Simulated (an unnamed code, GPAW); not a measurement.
# Accuracy in the optics of ZnH2S2 (model structure)

Settings are changed, step by step, from a base run on ZnH2S2 (model structure). The structure is a model built here, which may or may not match a known phase. It was built so: All Mn replaced by Zn and O replaced by S in the P-3m1 structure of MnH2O2. The cell is first relaxed with the unnamed code.

Calculated with GPAW 26.7.0; DFT, revPBE, plane-wave PAW (GPAW data sets), scalar-relativistic, RPA, optical limit.

**1. The starting structure**

The structure is trigonal, space group P-3m1 (No. 164). Conventional cell: a = 3.786 Å, b = 3.786 Å, c = 5.219 Å, α = 90.00°, β = 90.00°, γ = 120.00°. Nearest to Zn lie 6 S at 2.48 Å. Nearest to S lie 1 H at 1.15 Å and 3 Zn at 2.48 Å. Nearest to H lie 1 S at 1.15 Å. All Mn replaced by Zn and O replaced by S in the P-3m1 structure of MnH2O2. Farther neighbours and most contacts between anions are not listed.

**2. Relaxation**

Spectra hang on bond lengths, so the cell is first brought to its minimum.

This step: DFT, revPBE, plane-wave PAW, default files, scalar-relativistic, relaxation (unnamed code).

input.yaml reads:

```yaml
crystal:
  lattice:
    - [3.7858108127, 2.9e-09, 0.0]
    - [-1.8929054088, 3.2786083362, 0.0]
    - [0.0, 0.0, 5.21859459]
  atoms:
    - { symbol: Zn, position: [0.0, 0.0, 0.0] }
    - { symbol: S, position: [0.6666666667, 0.3333333333, 0.774] }
    - { symbol: S, position: [0.3333333333, 0.6666666667, 0.226] }
    - { symbol: H, position: [0.6666666667, 0.3333333333, 0.554] }
    - { symbol: H, position: [0.3333333333, 0.6666666667, 0.446] }
kpoints:
  mp_grid: { grid: [7, 7, 5] }
scf:
  occupations: { method: fermi_dirac, width: 0.05 }
hamiltonian:
  xc: revpbe
output:
  forces: true
  stress: true
  write_density: true
  write_potential: true
  elf: true
  volumetric_format: npy
relax:
  f_tol: 0.02
  max_steps: 50
  cell: {}
```

Started as:

```bash
> dft run input.yaml --threads 1 --pin off --max-ram 4096MiB --backend cpu --events-out ev --progress --plain --runs-dir out
```

Numbers of over 12 decimals in the logs are rounded to 6 here.

What it wrote:

```text
Engine: dft, x86_64-unknown-linux-gnu
Pseudopotentials: kind: paw
Pseudopotential: Zn, paw, valence charge 12, recommended cutoff 420 eV (normal), Zn.paw
Pseudopotential: S, paw, valence charge 6, recommended cutoff 420 eV (normal), S.paw
Pseudopotential: H, paw, valence charge 1, recommended cutoff 420 eV (normal), H.paw
Functional definition: revPBE
  parameter kappa = 1.245
[...]
- [3.948685, 2.987745491823421e-9, 6.397751384028963e-17]
    - [-1.974342, 3.419661, -1.747898185063254e-16]
    - [8.819054220650092e-17, -2.272979174289891e-16, 7.745788]
  atoms:
    - { symbol: Zn, position: [0, 0, -3.988944025583271e-19] }
    - { symbol: S, position: [0.666667, 0.333333, 0.844526] }
    - { symbol: S, position: [0.333333, 0.666667, 0.155474] }
    - { symbol: H, position: [0.666667, 0.333333, 0.669592] }
    - { symbol: H, position: [0.333333, 0.666667, 0.330408] }
[key lines of the parts left out:]
SCF converged after 10 iterations
Free energy (F): -5165.240909 eV
Fermi energy:    2.658713 eV
P = ⅓ Tr σ = 0.0063 GPa (0.063 kbar)
```

Run time: 39 s. Hardware: 1 thread of AMD EPYC 9R45, shared host; peak memory 0.44 GiB.

The steps of the relaxation:

```csv
step,energy less that of the first step (eV),largest force component (eV/Å),pressure (GPa),volume (Å³)
1,0.0000,8.6396,24.60,64.77
2,-1.4025,3.1977,9.89,71.37
3,-1.7627,1.0187,2.84,76.73
4,-1.8138,0.1966,1.17,82.64
5,-1.8413,0.0098,0.01,83.52
6,-1.8445,0.0558,-0.11,84.46
7,-1.8449,0.0251,-0.06,84.64
8,-1.8450,0.0038,-0.02,84.52
9*,-1.8806,0.0242,0.37,84.52
10,-1.8908,0.0258,0.23,86.60
11,-1.9012,0.0748,0.31,89.98
12,-1.9062,0.0637,0.19,93.32
13,-1.9064,0.0356,0.08,96.02
14,-1.9064,0.0305,-0.07,96.00
15,-1.9064,0.0009,0.01,96.04
16*,-1.9162,0.0058,0.05,96.04
17,-1.9172,0.0132,0.06,97.67
18,-1.9177,0.0359,0.11,100.19
19,-1.9169,0.0688,0.16,103.53
20,-1.9169,0.0028,0.02,103.96
21,-1.9166,0.0013,0.01,104.59
22*,-1.9213,0.0011,0.01,104.59
```

Relaxation steps marked * repeat the geometry before them on a plane-wave basis chosen anew for their cell, so energy and pressure can jump there. Relaxation step 14 was tried and not accepted.

The run keeps the 12 symmetry operations that it works with, so distortions that break them were not tested.

```csv
cell as run,before,after,change
a (Å),3.786,3.949,+4.3 %
b (Å),3.786,3.949,+4.3 %
c (Å),5.219,7.746,+48.4 %
volume (Å³/atom),12.95,20.92,+61.5 %
```

The atoms that moved most (Å, as changes of fractional coordinates times the final cell):

```csv
atom,dx,dy,dz,length
H4,0.000,0.000,0.895,0.895
H5,0.000,0.000,-0.895,0.895
S2,0.000,0.000,0.546,0.546
S3,0.000,0.000,-0.546,0.546
```

Final coordinates:

```cif
data_structure
_symmetry_space_group_name_H-M 'P 1'
_symmetry_Int_Tables_number 1
_cell_length_a 3.9487
_cell_length_b 3.9487
_cell_length_c 7.7458
_cell_angle_alpha 90.000
_cell_angle_beta 90.000
_cell_angle_gamma 120.000
_cell_volume 104.59
loop_
_atom_site_label
_atom_site_type_symbol
_atom_site_fract_x
_atom_site_fract_y
_atom_site_fract_z
_atom_site_occupancy
Zn1 Zn 0.00000 0.00000 0.00000 1
S2 S 0.66667 0.33333 0.84453 1
S3 S 0.33333 0.66667 0.15547 1
H4 H 0.66667 0.33333 0.66959 1
H5 H 0.33333 0.66667 0.33041 1
```

The relaxation ends with a largest force component of 0.0011 eV/Å and a pressure of 0.01 GPa.

**3. Ground state**

First the ground state: is it a metal or has it a gap?

This step: DFT, revPBE, plane-wave PAW (GPAW data sets), scalar-relativistic, ground state (GPAW 26.7.0).

gs.py reads:

```python
from ase import Atoms
from ase.dft.bandgap import bandgap
from gpaw import GPAW, PW, FermiDirac

atoms = Atoms(['Zn', 'S', 'S', 'H', 'H'],
              cell=[[3.948684569489, 0.000000002972, 0.000000000000],
                    [-1.974342287319, 3.419661147223, 0.000000000000],
                    [0.000000000000, 0.000000000000, 7.745787753500]],
              scaled_positions=[[1.000000000000, 1.000000000000, 1.000000000000],
                                [0.666666666667, 0.333333333333, 0.844525607400],
                                [0.333333333333, 0.666666666667, 0.155474392600],
                                [0.666666666667, 0.333333333333, 0.669591902000],
                                [0.333333333333, 0.666666666667, 0.330408098000]],
              pbc=[True, True, True])
atoms.calc = GPAW(mode=PW(450), xc='revPBE', kpts={'size': (7, 7, 3), 'gamma': True},
                  occupations=FermiDirac(0.05), maxiter=150, txt='gs.txt')
print('energy (eV)', atoms.get_potential_energy())
print('Fermi level (eV)', atoms.calc.get_fermi_level())
print('valence electrons', atoms.calc.get_number_of_electrons())
print('gap (eV)', bandgap(atoms.calc, output=None)[0])
print('direct gap (eV)', bandgap(atoms.calc, direct=True, output=None)[0])
atoms.calc.write('gs.gpw')
```

Started as:

```bash
> OMP_NUM_THREADS=1 python gs.py
```

What it wrote:

```text
__  _  _
 | _ |_)|_||  |
 |__||  | ||/\| - 26.7.0

Versions:
  Python: 3.12.14
  ASE:    3.29.0
  Numpy:  2.5.5
  Scipy:  1.18.1
  Libxc:  7.0.0

Input parameters:
  mode=PW(ecut=450.000000),
  kpts=MonkhorstPack(size=(7, 7, 3), gamma=True),
  maxiter=150,
  occupations=Occupations(name='fermi-dirac', width=0.05, fixmagmom=False),
  xc=XC(name='revPBE')

Diagonalizing LCAO Hamiltonian
Converting LCAO to pw mode

[...]
|         17 |         7.192 |     0.000 |
|         18 |         7.748 |     0.000 |

Gap: 2.249 eV
Transition (v -> c):
  (s=0, k=8, n=12, [0.29, 0.00, 0.00]) -> (s=0, k=0, n=13, [0.00, 0.00, 0.00])
Direct/indirect transitions are different
Direct gap: 2.594 eV
Transition at: (s=0, k=0, n=12, [0.00, 0.00, 0.00])

--- standard output ---
energy (eV) -16.415598
Fermi level (eV) 1.647435
valence electrons 26.0
gap (eV) 2.248504
direct gap (eV) 2.593832
[key lines of the parts left out:]
Converged in 11 steps
Free energy:     -16.415598
dipole moment: (3.663527, 6.345415, -14.372837)  # |e|*Ang
```

Numbers from this step:

| Property | Result |
| --- | --- |
| energy | -16.42 eV |
| Fermi energy | 1.647 eV |
| gap on the k-mesh | 2.249 eV |
| direct gap on the mesh | 2.594 eV |
| electrons | 26 |

There is a gap, 2.25 eV on this mesh (points off the mesh can give less), so no carriers' term is needed.

**4. Bands for the response**

The response needs many more empty bands than the density does.

This step: DFT, revPBE, plane-wave PAW (GPAW data sets), scalar-relativistic, bands at fixed density (GPAW 26.7.0).

nscf.py reads:

```python
from ase.dft.bandgap import bandgap
from gpaw import GPAW, FermiDirac

calc = GPAW('gs.gpw').fixed_density(kpts={'size': (12, 12, 6), 'gamma': True}, nbands=54, convergence={'bands': 48},
                                    occupations=FermiDirac(0.001), txt='nscf.txt')
print('gap (eV)', bandgap(calc, output=None)[0])
print('direct gap (eV)', bandgap(calc, direct=True, output=None)[0])
print('top band over the Fermi level (eV)', min(calc.get_eigenvalues(kpt=k)[47] for k in range(len(calc.get_ibz_k_points()))) - calc.get_fermi_level())
calc.write('full.gpw', mode='all')
```

Started as:

```bash
> OMP_NUM_THREADS=1 python nscf.py
```

What it wrote:

```text
Diagonalizing LCAO Hamiltonian
Converting LCAO to pw mode
convergence criteria:
- Maximum integral of absolute [eigenst]ate change: 4e-08 eV^2 / valence electron
maximum number of iterations: 150

SCF iterations
|iter     |      energy | eigst |  dens |
|iter:   1||             | +3.84 |       |
|iter:   2||             | +2.56 |       |
|iter:   3||             | +2.02 |       |
[...]
|iter:  14||             | -6.73 |       |
|iter:  15||             | -7.30 |       |
|iter:  16||             | -8.06c|       |
SCF steps: 16
  __  _  _
 | _ |_)|_||  |
 |__||  | ||/\| - 26.7.0

Versions:
  Python: 3.12.14
  ASE:    3.29.0
  Numpy:  2.5.5
  Scipy:  1.18.1
  Libxc:  7.0.0

Input parameters:
  mode=PW(ecut=450.000000),
  convergence={'bands': 48},
  gpts=array([20, 20, 40]),
  kpts=MonkhorstPack(size=(12, 12, 6), gamma=True),
  maxiter=150,
  nbands=54,
  occupations=Occupations(name='fermi-dirac', width=0.001, fixmagmom=False),
  parallel={},
  xc=XC(name='revPBE')

--- standard output ---
gap (eV) 2.248311
direct gap (eV) 2.593832
top band over the Fermi level (eV) 23.224107
```

Read-outs, printed or worked out from the files:

```
gap on the k-mesh : 2.248 eV
```

**5. Dielectric function, RPA**

Local fields let the induced charge screen the field inside the cell, which as a rule lowers ε, most along directions where the density is uneven.

This step: DFT, revPBE, plane-wave PAW (GPAW data sets), scalar-relativistic, RPA, optical limit (GPAW 26.7.0).

df.py reads:

```python
from gpaw.response.df import DielectricFunction

df = DielectricFunction('full.gpw', frequencies={'type': 'nonlinear', 'domega0': 0.03, 'omega2': 8},
                        ecut=50,
                        eta=0.2,
                        nbands=48,
                        txt='df.txt')
for direction in ['x', 'z']:
    df.get_dielectric_function(xc='RPA', direction=direction, filename=f'df_{direction}.csv')
```

Started as:

```bash
> OMP_NUM_THREADS=1 python df.py
```

What it wrote:

```text
Using integrator: PointIntegrator
NonLinearFrequencyDescriptor(from 0.000 to 40.239 eV, 436 points)
Nonperiodic BCs:  [False False False]
Using integrator: PointIntegrator
NonLinearFrequencyDescriptor(from 0.000 to 40.239 eV, 436 points)
Nonperiodic BCs:  [False False False]

Calculating chi0 body with:
    Ground state adapter containing:
    Number of spins: 1
    Number of kpoints: 864
    Number of irreducible kpoints: 100
    Number of completely occupied states: 13
    Number of partially occupied states: 13

    Linear response parametrization:
    q_c: [0.0, 0.0, 0.0]
[...]
Calculating chi0 optical extensions with:
    Ground state adapter containing:
    Number of spins: 1
    Number of kpoints: 864
    Number of irreducible kpoints: 100
    Number of completely occupied states: 13
    Number of partially occupied states: 13

    Linear response parametrization:
    Number of frequency points: 436
    Planewave cutoff: 50.0
    Number of bands: 48
    Number of planewaves: 81
    Broadening (eta): 0.2
Integrating chi0 head and wings.

Symmetries of q_c:
    Direct symmetries (Uq -> q): 12
    Indirect symmetries (TUq -> q): 0
In total 12 allowed symmetries.

100 groups of equivalent kpoints. 88.425926% reduction.

Integral kind: spectral function wings
```

Read-outs, printed or worked out from the files:

```
electronic dielectric constant ε∞, mean over x, y and z (by symmetry where fewer were run) : 3.291
main peak of Im epsilon, first axis                                                        : 5.318 eV
centre of weight of the strongest loss peak in the window                                  : 15.89 eV
```

Values under the direct gap are tails of Lorentzian lines. Table of Im ε by photon energy; read off at these points:

```csv
photon energy (eV),E ∥ x,E ∥ z
0.00,0,0
0.50,0.0192,0.00334
1.00,0.0419,0.00691
1.50,0.0746,0.0110
2.00,0.136,0.0160
2.50,0.358,0.0232
3.00,0.974,0.0387
3.50,1.62,0.0721
4.00,2.11,0.123
4.50,3.06,0.259
5.00,4.28,0.452
5.32,5.73,0.546
5.50,4.75,0.584
6.00,3.11,0.698
6.50,3.28,1.02
7.00,3.95,1.21
7.50,2.67,1.39
8.00,2.67,1.61
8.50,2.35,2.17
9.00,2.24,1.94
9.50,1.80,1.77
10.00,1.75,1.82
10.50,1.55,2.06
11.00,1.42,2.12
11.50,1.19,2.14
12.00,1.07,2.41
12.50,1.08,2.61
12.92,1.02,2.62
13.00,1.01,2.58
13.50,1.07,2.13
14.00,0.945,1.82
14.50,0.765,1.53
15.00,0.631,1.53
15.50,0.547,1.31
16.00,0.483,1.03
16.50,0.436,0.753
17.00,0.495,0.630
17.50,0.474,0.556
18.00,0.449,0.555
18.50,0.434,0.538
19.00,0.397,0.503
19.50,0.381,0.493
20.00,0.347,0.482
20.50,0.340,0.406
21.00,0.309,0.374
21.50,0.280,0.355
22.00,0.274,0.328
22.50,0.260,0.273
23.00,0.244,0.258
```

**6. Coarser mesh, 6×6×6**

A change of the response mesh tests the sum over the zone.

This step: DFT, revPBE, plane-wave PAW (GPAW data sets), scalar-relativistic, bands at fixed density (GPAW 26.7.0).

Edit nscf.py of step 4 so:

```diff
@@ -3,3 +3,3 @@
 
-calc = GPAW('gs.gpw').fixed_density(kpts={'size': (12, 12, 6), 'gamma': True}, nbands=54, convergence={'bands': 48},
+calc = GPAW('gs.gpw').fixed_density(kpts={'size': (6, 6, 6), 'gamma': True}, nbands=54, convergence={'bands': 48},
                                     occupations=FermiDirac(0.001), txt='nscf.txt')
```

Started as:

```bash
> OMP_NUM_THREADS=1 python nscf.py
```

What it wrote:

```text
Diagonalizing LCAO Hamiltonian
Converting LCAO to pw mode
convergence criteria:
- Maximum integral of absolute [eigenst]ate change: 4e-08 eV^2 / valence electron
maximum number of iterations: 150

SCF iterations
|iter     |      energy | eigst |  dens |
|iter:   1||             | +3.83 |       |
|iter:   2||             | +2.57 |       |
|iter:   3||             | +2.03 |       |
[...]
|iter:  14||             | -6.28 |       |
|iter:  15||             | -6.93 |       |
|iter:  16||             | -7.80c|       |
SCF steps: 16
  __  _  _
 | _ |_)|_||  |
 |__||  | ||/\| - 26.7.0

Versions:
  Python: 3.12.14
  ASE:    3.29.0
  Numpy:  2.5.5
  Scipy:  1.18.1
  Libxc:  7.0.0

Input parameters:
  mode=PW(ecut=450.000000),
  convergence={'bands': 48},
  gpts=array([20, 20, 40]),
  kpts=MonkhorstPack(size=(6, 6, 6), gamma=True),
  maxiter=150,
  nbands=54,
  occupations=Occupations(name='fermi-dirac', width=0.001, fixmagmom=False),
  parallel={},
  xc=XC(name='revPBE')

--- standard output ---
gap (eV) 2.248311
direct gap (eV) 2.593832
top band over the Fermi level (eV) 23.224107
```

Against step 4 (now k-mesh 6×6×6), the gap on the k-mesh stays at 2.25 eV.

**7. Dielectric function on the coarser mesh, 6×6×6**

This step: DFT, revPBE, plane-wave PAW (GPAW data sets), scalar-relativistic, RPA, optical limit (GPAW 26.7.0).

Edit df.py of step 5 so:

```diff
@@ -7,3 +7,3 @@
                         txt='df.txt')
-for direction in ['x', 'z']:
+for direction in ['x']:
     df.get_dielectric_function(xc='RPA', direction=direction, filename=f'df_{direction}.csv')
```

Started as:

```bash
> OMP_NUM_THREADS=1 python df.py
```

What it wrote:

```text
Using integrator: PointIntegrator
NonLinearFrequencyDescriptor(from 0.000 to 40.239 eV, 436 points)
Nonperiodic BCs:  [False False False]
Using integrator: PointIntegrator
NonLinearFrequencyDescriptor(from 0.000 to 40.239 eV, 436 points)
Nonperiodic BCs:  [False False False]

Calculating chi0 body with:
    Ground state adapter containing:
    Number of spins: 1
    Number of kpoints: 216
    Number of irreducible kpoints: 34
    Number of completely occupied states: 13
    Number of partially occupied states: 13

    Linear response parametrization:
    q_c: [0.0, 0.0, 0.0]
[...]
Calculating chi0 optical extensions with:
    Ground state adapter containing:
    Number of spins: 1
    Number of kpoints: 216
    Number of irreducible kpoints: 34
    Number of completely occupied states: 13
    Number of partially occupied states: 13

    Linear response parametrization:
    Number of frequency points: 436
    Planewave cutoff: 50.0
    Number of bands: 48
    Number of planewaves: 81
    Broadening (eta): 0.2
Integrating chi0 head and wings.

Symmetries of q_c:
    Direct symmetries (Uq -> q): 12
    Indirect symmetries (TUq -> q): 0
In total 12 allowed symmetries.

34 groups of equivalent kpoints. 84.259259% reduction.

Integral kind: spectral function wings
```

This step gave:

| Quantity | Value |
| --- | --- |
| electronic dielectric constant ε∞ along x | 3.819 |
| centre of weight of the strongest loss peak in the window | 15.95 eV |

The sum runs over mesh points 0.31 Å⁻¹ apart with no interpolation, so peaks are partly noise of the mesh and static values carry its error.

The Im ε has structure finer than the step of the table below, so its rows give means over 1 eV, whole bins alone (the curve runs from 0 to 23.2 eV). Peaks (eV: height): base run 5.3: 5.73, 7.0: 3.97; dielectric function on the coarser mesh, 6×6×6 5.3: 6.54, 6.6: 4.23.

The runs together. The Im ε by photon energy; means over each step:

```csv
photon energy (eV),base run,"dielectric function on the coarser mesh, 6×6×6"
1,0.0436,0.0482
2,0.159,0.192
3,1.03,1.30
4,2.24,2.21
5,4.37,4.56
6,3.43,3.28
7,3.45,3.16
8,2.58,2.84
9,2.13,2.16
10,1.72,1.66
11,1.40,1.34
12,1.10,1.14
13,1.04,1.09
14,0.941,0.893
15,0.639,0.660
16,0.481,0.472
17,0.478,0.482
18,0.450,0.459
19,0.401,0.381
20,0.354,0.365
21,0.311,0.323
22,0.273,0.258
```

ε∞ along x goes from 3.75 to 3.82 and the centre of weight of the strongest loss peak goes from 15.9 to 16.0 eV.

**8. Outcome**

| Property | Result |
| --- | --- |
| electronic dielectric constant ε∞, mean over x, y and z (by symmetry where fewer were run) (RPA) | 3.29 |
| main peak of Im epsilon, first axis | 5.32 eV |
| centre of weight of the strongest loss peak in the window, first axis | 15.9 eV |

What this shows: ε∞ moves in “dielectric function on the coarser mesh, 6×6×6, E ∥ x” (+2 %). On the mesh the gap is 2.25 eV and the least direct gap 2.59 eV, so on this mesh the band edges lie at different points. Excitons and phonon-assisted transitions are missing; revPBE gaps are as a rule too small, which pulls the onset down and ε∞ up. The sum runs over mesh points, so small or evenly spaced maxima can still be ripples of the mesh. The curves end at 23 eV, about where the summed bands run out. The cell grew by 61 % in the relaxation, which can come from the guessed start or, where layers or molecules are weakly bound, from the missing dispersion term; a larger cell lowers ε. In this version of GPAW the matrix elements of the optical limit are incomplete, which can lower ε − 1 by up to a tenth where first-row anions or d states rule, and shift it by more in d metals.

[Machine, clock and banner lines and Python warnings are left out of the logs.]

[Logs are printed without paths, hosts, clocks, repeated set-up lines and the standing remarks that a program may print on its own settings, such as how far it seeks lower states.]

[Hosts, paths, dates, database ids (printed as entryN), source tags and the programs' standing remarks are cut or masked in the printed files.]
